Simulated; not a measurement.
# CaO (Lime, Fm-3m) under biaxial strain in the (001) plane, part 2 of 2

Aim: how do the optical modes of CaO (Lime, Fm-3m) shift and split under this strain?

DFT PBE, scalar-relativistic, plane waves, PAW; PAW set soft_1.

So far, mean high-frequency dielectric constant: step 4 (modes at rest) 3.79; step 6 (strain 4 %) 3.77.

### 8. Zone-centre modes of the member: biaxial strain of -4 % in the (001) plane (continued)

Without the LO-TO term. Patterns of degenerate modes are one choice out of their space. Modes at Γ, with each element's share of the kinetic energy:

```
mode  frequency (cm⁻¹)  symmetry  O %  Ca %
   1               0.0  acoustic   29    71
   2               0.0  acoustic   29    71
   3               0.0  acoustic   29    71
   4             165.2       A2u   71    29
   5             351.7        Eu   71    29
   6             351.7        Eu   71    29
```

Transverse modes. Lines of the infrared spectrum (strongest = 100):

```
position (cm⁻¹)  label  relative intensity
            165    A2u                  42
            352     Eu                 100
```

Without the LO-TO term the lowest optical mode is real, 165 cm⁻¹, and the highest lies at 351.7 cm⁻¹.

### 9. The series together

The members are set side by side, also those not shown above.

Stress is positive in compression; energies are extrapolated to zero smearing, and E0 is that at rest; the axis is the normal of the plane; the edges not held and the atoms are relaxed in each cell. State of the crystal along the series:

```
strain (%)  in-plane stress (GPa)  free strain along [001] (%)  E - E0 (meV/atom)  gap on mesh (eV)  ε∞ along the axis  ε∞ across the axis, mean  ε0 along the axis  ε0 across the axis, mean  largest Born charge in size, a third of the trace (e)  top mode with the field, highest of q along x, y and z (cm⁻¹)
        -4                  11.87                        2.527              37.73             3.538              3.756                      3.83              33.64                     11.59                                                  2.374                                                          611.9
        -3                  8.308                        1.846              20.28             3.568              3.764                     3.818              25.63                     12.51                                                  2.367                                                          591.8
        -2                   5.17                        1.199              8.609             3.597              3.772                     3.807              21.31                     13.62                                                  2.361                                                          572.6
        -1                  2.412                       0.5828              2.055             3.627               3.78                     3.797              18.61                     15.01                                                  2.356                                                          554.2
         0              -0.005299                            0                  0             3.658              3.787                     3.787              16.76                     16.76                                                  2.352                                                          536.7
         1                 -2.114                      -0.5596              1.897             3.605              3.793                     3.778              15.41                     19.06                                                  2.348                                                          545.6
         2                  -3.95                       -1.089              7.306             3.556              3.798                      3.77              14.38                     22.18                                                  2.345                                                            554
         3                 -5.541                       -1.592               15.8             3.509              3.803                     3.763              13.57                     26.63                                                  2.342                                                          561.9
         4                 -6.914                       -2.069              26.94             3.465              3.806                     3.756              12.91                      33.5                                                   2.34                                                          569.2
```

Without the LO-TO term; optical modes are counted from below at rest and tracked from member to member by their patterns, and modes that stay within 0.3 cm⁻¹ of each other stand once; labels, where given, are those at rest; the edges not held and the atoms are relaxed in each cell. Optical modes along the series:

```
strain (%)  optical mode 1 T1u, doublet (cm⁻¹)  optical mode 2 T1u, singlet (cm⁻¹)
        -4                               351.7                               165.2
        -3                               326.9                               194.1
        -2                               302.6                               217.6
        -1                               278.7                               237.7
         0                               255.1                               255.1
         1                               231.5                               270.7
         2                               207.9                               284.7
         3                               183.8                               297.4
         4                               158.8                               309.1
```

Value and slope at zero strain of a cubic (a lower polynomial where under five rows exist) through the rows within 2 % of rest. Slopes at rest:

```
                       mode  frequency (cm⁻¹)  shift per percent of strain (cm⁻¹)  shift per GPa of compressive stress (cm⁻¹)
optical mode 1 T1u, doublet             255.1                              -23.57                                       10.44
optical mode 2 T1u, singlet             255.1                               16.44                                       -7.28
```

### 10. Summary of results

- members: 9
- highest optical mode at the zone centre (no LO-TO term), at rest: 255.1 cm⁻¹
- biaxial modulus in the (001) plane: 226 GPa
- optical mode 1 T1u, doublet, shift per percent: -23.57 cm⁻¹
- optical mode 2 T1u, singlet, shift per percent: 16.44 cm⁻¹

**Reading.** The stress changes by 2.26 GPa for each percent, a biaxial modulus of 226 GPa in the (001) plane. For each percent the free edge responds with -0.57 %. The strain lowers the symmetry: the level at 255.1 cm⁻¹ splits, into 351.7 and 165.2 cm⁻¹ at -4 %. The fastest shift in the table of slopes is -23.6 cm⁻¹ for each percent (optical mode 1 T1u, doublet), or 10.4 cm⁻¹ for each GPa of compressive stress. For small strain, the measured shift of a line that Raman or infrared light can see, divided by its slope, estimates the stress, if the state of stress is of this kind. For infrared-active modes these slopes hold for the transverse lines; longitudinal ones carry the field and shift otherwise. These are harmonic frequencies at zero temperature: anharmonic shifts, linewidths and thermal expansion are left out. Only the zone centre was solved, so an instability at another wavevector cannot show here.

Measured cost of this study's runs, whether or not they are used above (PBE, CaO, 2 atoms, k-mesh 8×8×8, cutoff 420 eV), all on 4 threads of Arm Neoverse V1, shared host:

| run | runs | wall time |
| --- | --- | --- |
| cell relaxation | 6 | 2.6 to 2.7 s each |
| DFPT phonons | 7 | 9.1 to 18 s each |

[Logs are printed without paths, hosts, clocks, repeated set-up lines and the standing remarks that a program may print on its own settings, such as how far it seeks lower states.]

[Hosts, paths, dates, database ids (printed as entryN), source tags and the programs' standing remarks are cut or masked in the printed files.]
